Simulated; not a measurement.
# Charge state 0 of Zn_i (6-fold void) in ZnO (P6_3mc), part 2 of 2

Wanted: the geometry of Zn_i (6-fold void) at charge 0 in ZnO (P6_3mc), and the states that it brings. We take a cell of 72 host atoms with 1 Zn put in.

Plane-wave PAW DFT, r2SCAN; relaxation and single points of a defect supercell.

So far: The structure; Relaxation, r2SCAN.

## (3) Single point on the relaxed structure

Level of this step: plane-wave PAW DFT, r2SCAN; single point of a neutral defect supercell on the structure relaxed with r2SCAN; PAW set soft_1.

Defect states can disperse in a cell of this size, so the energy is taken again at a 2×2×2 shifted mesh, on the relaxed structure. This run also reports how far each state near the gap is spread.

The sampling is now a 2×2×2 shifted mesh.

q0.point/input.yaml

```yaml
crystal:
  checkpoint: "../q0.relax.run"
  host: checkpoint
basis:
  ecutwfc: 500
  xc_grid: 2
hamiltonian:
  xc: r2scan
  pseudopotentials: { kind: paw, paw: { folder: soft_1 } }
kpoints:
  mp_grid: { grid: [2, 2, 2], shift: [0.5, 0.5, 0.5] }
scf:
  occupations: { method: fermi_dirac, width: 0.01 }
  max_iter: 60
output:
  forces: true
  eigenvalues: true
  charged_corrections:
    epsilon: [5.3, 5.3, 5.34]
    static_epsilon: [10.07, 10.07, 10.93]
    defect_position: [0.666667, 0.666667, 0.095078]
  eigenstates: { localisation: true }
  populations: true
  band_densities: [{ bands: [v1, v1] }, { bands: [c1, c1] }]
  write_density: true
  write_potential: true
  volumetric_format: npy
  elf: true
checkpoint:
  read: "../q0.relax.run"
  write: "../q0.point.run"
  compress: false
  write_wavefunctions: false
  write_every: 100000
```

On the command line:

```console
dft run input.yaml --threads 4 --pin off --max-ram 15073MiB --backend cpu --events-out ev --progress --plain --runs-dir out
```

Numbers of over 12 decimals in the logs are rounded to 6 here.

Log:

```text
[...]
crystal.checkpoint: the structure is that of <dir>, a `relax` run, at its step 8: its result, under r2scan at a charge of 0 e; 73 atoms read, 0 with a starting moment; crystal.structure_sha256 for this input is
[...]
Crystal: 73 atoms, lattice volume = 850.248 Å³
Basis set: ecut = 500 eV, 21561 PW (Γ), exchange–correlation on 144×144×160 points (8 copies of the dense FFT grid, shifted against one another)
Bands: 403, of which v1, the nominal top of the filled ones, is band 330 counted from 1 (329 counted from 0)
Symmetry: 1 space group operations
[...]
k-points: 4 of 8 (time reversal used)
[...]
Stability of the state it starts from, as read at its close in the unpolarized treatment: not read negative (Ritz values of 1 − χ₀K, real part plus size of imaginary part, from 1.0 to 1.4, by its mixing steps under no symmetry)
[...]
SCF iter   8: F=-143539.729782 eV  HF=-143539.729783 eV  |F-HF|=4.80e-8  |Δ(HF+E_count)|=   3.11e-8  Δρ=3.46e-6  dr2=9.92e-8  dr2_τ=4.37e-9  ethr=1.52e-11  ⟨swp⟩=9.5  Hψ=11785  notcnv=0
SCF 1 converged in 8 iterations: F = -143539.729782 eV  dr2 = 9.92e-8
[...]
SCF converged after 8 iterations
Free energy (F): -143539.729782 eV
[...]
Internal energy: -143539.729782 eV  (E = F + TS)
E sigma→0 (E₀):  -143539.729782 eV
Fermi energy:    9.830053 eV
[...]
--- Forces (eV/Å), atoms counted from 1 ---
  atom   1  Zn    -0.02073742     0.00134562     0.02106800
  atom   2  Zn     0.01895365    -0.01203288     0.00793496
  [... 31 atoms left out ...]
  atom  34  Zn    -0.07321361    -0.06200264    -0.04671863
  [... 1 atom left out ...]
  atom  36  O      0.13132131     0.05981308    -0.09725408
  [... 2 atoms left out ...]
  atom  39  O     -0.00427659     0.15158306     0.11089842
  [... 7 atoms left out ...]
  atom  47  O      0.08581487    -0.06160172     0.09288986
  [... 10 atoms left out ...]
  atom  58  Zn     0.06861380    -0.03618383    -0.04397532
  [... 1 atom left out ...]
  atom  60  O     -0.10396761     0.05553048    -0.10077645
  [... 5 atoms left out ...]
  atom  66  Zn     0.02521022     0.07727178    -0.02844760
  [... 1 atom left out ...]
  atom  68  O      0.00908351    -0.14833794    -0.11538940
  [... 2 atoms left out ...]
  atom  71  O     -0.10796489    -0.06751456     0.08805906
  [... 1 atom left out ...]
  atom  73  Zn     0.01116967     0.00121814     0.04515805
  max |Σ_I F_I| component: 3.04e-3 eV/Å
--- Band table (eV) ---
[...]
[... further k-points left out ...]
--- Löwdin populations: 73 sites ---
  site symbol       q [e]
     0     Zn     10.5320
     1     Zn     10.5285
  [... 31 atoms left out ...]
    33     Zn     10.6046
  [... 1 atom left out ...]
    35      O      7.3106
  [... 2 atoms left out ...]
    38      O      7.3083
  [... 7 atoms left out ...]
    46      O      7.3067
  [... 10 atoms left out ...]
    57     Zn     10.6065
  [... 1 atom left out ...]
    59      O      7.3095
  [... 5 atoms left out ...]
    65     Zn     10.6045
  [... 1 atom left out ...]
    67      O      7.3112
  [... 2 atoms left out ...]
    70      O      7.3079
  [... 1 atom left out ...]
    72     Zn     10.7824
  spilling = 0.009282 (of n_electrons = 660.000000)
--- Band densities, each state counted as filled ---
  window                                       electrons  max residual (eV)  cut levels
  bands: [v1, v1]                               2.000000             2.2e-9           0
  bands: [c1, c1]                               2.000000             2.1e-4           0
```

Wall time 3.1 min (4 threads of Arm Neoverse V2, shared host); peak memory 7.5 GiB; 12 min of CPU time.

Under r2SCAN at a 2×2×2 shifted mesh the largest force component on this structure is 0.15 eV/Å, so it isn't at rest in these settings.

From eigenstates.tsv, first k-point; energies on the run's zero. The participation number counts the atoms that a state is spread over, of 73; bands count from 0.

```
spin  band  energy (eV)  occupation  participation  largest share on  share
both   324        6.756        2.00           51.1               O16   0.04
both   325        6.768        2.00           52.1               O64   0.04
both   326        6.776        2.00           50.5               O48   0.05
both   327        6.907        2.00           52.8                O7   0.04
both   328        6.995        2.00           49.5                O8   0.04
both   329        9.453        2.00           42.8              Zn73   0.08
both   330       10.222        0.00           48.5              Zn73   0.07
both   331       10.599        0.00           60.3              Zn57   0.03
both   332       10.780        0.00           61.6              Zn33   0.03
both   333       11.320        0.00           56.6              Zn73   0.04
both   334       11.538        0.00           59.3               O48   0.03
```

Under r2SCAN at the first k-point of a 2×2×2 shifted mesh, the highest filled state is spread over 43 of 73 atoms, and the lowest empty one, 0.77 eV above it, is spread over 49 of 73 atoms.

Valence electrons by atom (Löwdin), nearest atoms first, with the excess over far atoms of the same element, which can also hold differences between inequivalent host sites (the log counts sites from 0):

```
atom  distance from the centre (Å)  electrons  excess
Zn73                          0.18     10.782   0.251
 O60                          2.08      7.310  -0.012
 O36                          2.09      7.311  -0.011
 O68                          2.10      7.311  -0.010
Zn34                          2.32     10.605   0.073
Zn58                          2.32     10.606   0.075
Zn66                          2.33     10.605   0.073
 O71                          2.50      7.308  -0.013
```

Smooth density of the highest filled band in the ac plane at fractional y = 0.667, through the centre, with atoms of Zn within 0.45 Å of it.

Ten steps, logarithmic in the rise over the least value, from '0' (0.03 × 1e-2 Å⁻³) to '9' (4.42 × 1e-2 Å⁻³), each cell a mean:
```
332100123343202467765211234
321000123333101145543011233
321100123333311233432112333
332211223334333333333333343
332222233333333333333333333
322111223333222233333222333
221000112222100122221100122
110000011111000012211000011
211000011221100112221101112
222111122222222222222222222
322222222333323333333322333
222111222222212233332212223
221000112221000122221000122
211000012221000012221000012
221000112222111223332111222
332211223333333344444333333
433222334444444445554444444
433211234444323345554333444
332100123443211245554211234
321000123332121255454220133
322100123332113565656421233
332212233333346778988753334
433222334444456888888754444
433211233444335788987643444
```
Columns run along a (9.7 Å), rows up along c (10.4 Å). Atoms in or near the plane, at fractional coordinates: Zn at (0.67, 0.11).

Smooth density of the lowest empty band in the ac plane at fractional y = 0.667, through the centre, with atoms of Zn within 0.45 Å of it.

Ten steps, logarithmic in the rise over the least value, from '0' (0.000 Å⁻³) to '9' (0.056 Å⁻³), each cell a mean:
```
100001101222112467775311222
100001001122111135543111222
110000011122110123332112222
211111112222211122222222222
222222222222222222222222222
222222222222211222222111222
222211222222111122211111122
222111122221111111111111112
222111122221111111111100112
332222233322111122221111222
333333333332211222222212223
333222333322111122222111223
332111223221111112222111122
222111222221111111111111122
222211222221111111211111122
222222222222222222222222222
222222222333222333332222222
222211122233222234432111222
111110011222111244542111122
111110001111122354443221011
000110001111113565656421011
000010001122235779978642211
100011001123346898888753221
100001111223335789987643222
```
Columns run along a (9.7 Å), rows up along c (10.4 Å). Atoms in or near the plane, at fractional coordinates: Zn at (0.67, 0.11).

ELF in the ac plane at fractional y = 0.667, through the centre, with atoms of Zn within 0.45 Å of it. It is the smooth field of the valence electrons, not physical close to the nuclei.

Ten even steps from '_' (0.00) to '@' (0.52), each cell a mean:
```
__..::======--::____..::--======::....::::==++==--::..
__..--**%%##++::____..--++####++::____..--**##**==::__
____::++##**==..______::==****--..______::==****==..__
____..::::::..________..::::::..________....::::..____
____............______............______............__
__..::::::::::..____..::::::::::..____..::::::::::..__
__..--==++==--::____..--======--::____..::======--::__
__..==##%%%%++::____..--**####++::____..--**####++::__
____::**%%##==..______::++****--..______::++****--..__
____..::::::..________....::::..________....::::..____
____............______............______............__
__..::::::::::..____..::::::::::..____..::::::::::..__
__..::--====--::____..::==++++--::____..::==++++--::__
__..--**####++::______--**####++::____..--**####++::__
____::++##**==..______::==++++--..______..==++++--..__
____....::::..________....::....________....::......__
____............____..............______............__
__..::::::::::..____..::::::--::........::----::::....
__..--======--::____..--++****++::::::::--****++--::__
__..--**%%##++::____..--##@@@@==::::..::--##@@%%++::__
____::++##**--..______::++**++::..______::==****--..__
____..::::::..________....::::::..______::::::::..____
____............______......::--::....::--::::......__
__..::::::::::..____..::::::::----::::::----::::::..__
```
Columns run along a (9.7 Å), rows up along c (10.4 Å). Atoms in or near the plane, at fractional coordinates: Zn at (0.67, 0.11).

From the caveats of place-levels on the r2SCAN run of this state at a 2×2×2 shifted mesh, each cut to its opening words:

- charge 0: a band-filling correction moves a carrier to the host's band edge, which changes its energy by -0.833 eV
- charge 0: its alignment with the host at atomic sites is doubtful: the mean over the far sites moves by -0.0634 eV from their farther parts to their nearer, more than [...]
- charge 0: its displacements don't fall off away from the defect: farther atoms stand 0.037 Å off the host's places

## (4) What came out

```yaml
charge: 0
total_moment: none, the run has no spin polarisation
energy_gained_in_the_first_finished_relaxation_of_this_state_as_set_up: 2.85 eV, from the start as set up
largest_displacement_from_the_places_given_at_the_start: 0.24 Å
neighbours_of_zn73: O 2.01, O 2.01, O 2.01, Zn 2.41, Zn 2.41, Zn 2.42 Å
highest_filled_state_at_the_first_k_point: spread over 43 of 73 atoms
lowest_empty_state_at_the_first_k_point: 0.77 eV above it, spread over 49 of 73 atoms
```

In words: At charge 0 the cell relaxes by 2.85 eV from its start (a figure that depends in part on that start) in its first finished relaxation; after the last one (r2SCAN) atoms stand up to 0.24 Å from the places given at the start; at the first k-point the highest filled state is spread over 43 of 73 atoms and the lowest empty one lies 0.77 eV above it. place-levels (r2SCAN) holds charge 0 at 0 μB (lowest) and 2 μB (0.91 eV over the lowest), and puts (+1/0) at 1.44 eV (with band filling) and (0/−1) at 2.21 eV (with band filling) above the valence top, with a gap of 1.23 eV. The energy fell by 2.848 eV from the randomly displaced start; against the sites as typed, Zn66 ends farthest off, by 0.24 Å, once the mean shift is taken out. Under r2SCAN at a 2×2×2 shifted mesh, the place-levels run that reads this state adds a band-filling term of -0.83 eV, which it does where it finds carriers beyond a band edge of the host. Keep in mind: r2SCAN makes the gap too small and tends to spread out bound carriers; force components of up to 0.15 eV/Å remain in a run at the final settings.

[Logs are printed without paths, hosts, clocks, repeated set-up lines and the standing remarks that a program may print on its own settings, such as how far it seeks lower states.]

[Hosts, paths, dates, database ids (printed as entryN), source tags and the programs' standing remarks are cut or masked in the printed files.]

[A defect's name tells the site on which it was built; relaxed atoms can leave that site.]

[For some hosts the program warned that the k-mesh of the response run may be too coarse for force constants and the static dielectric constant; such warnings are not shown here.]
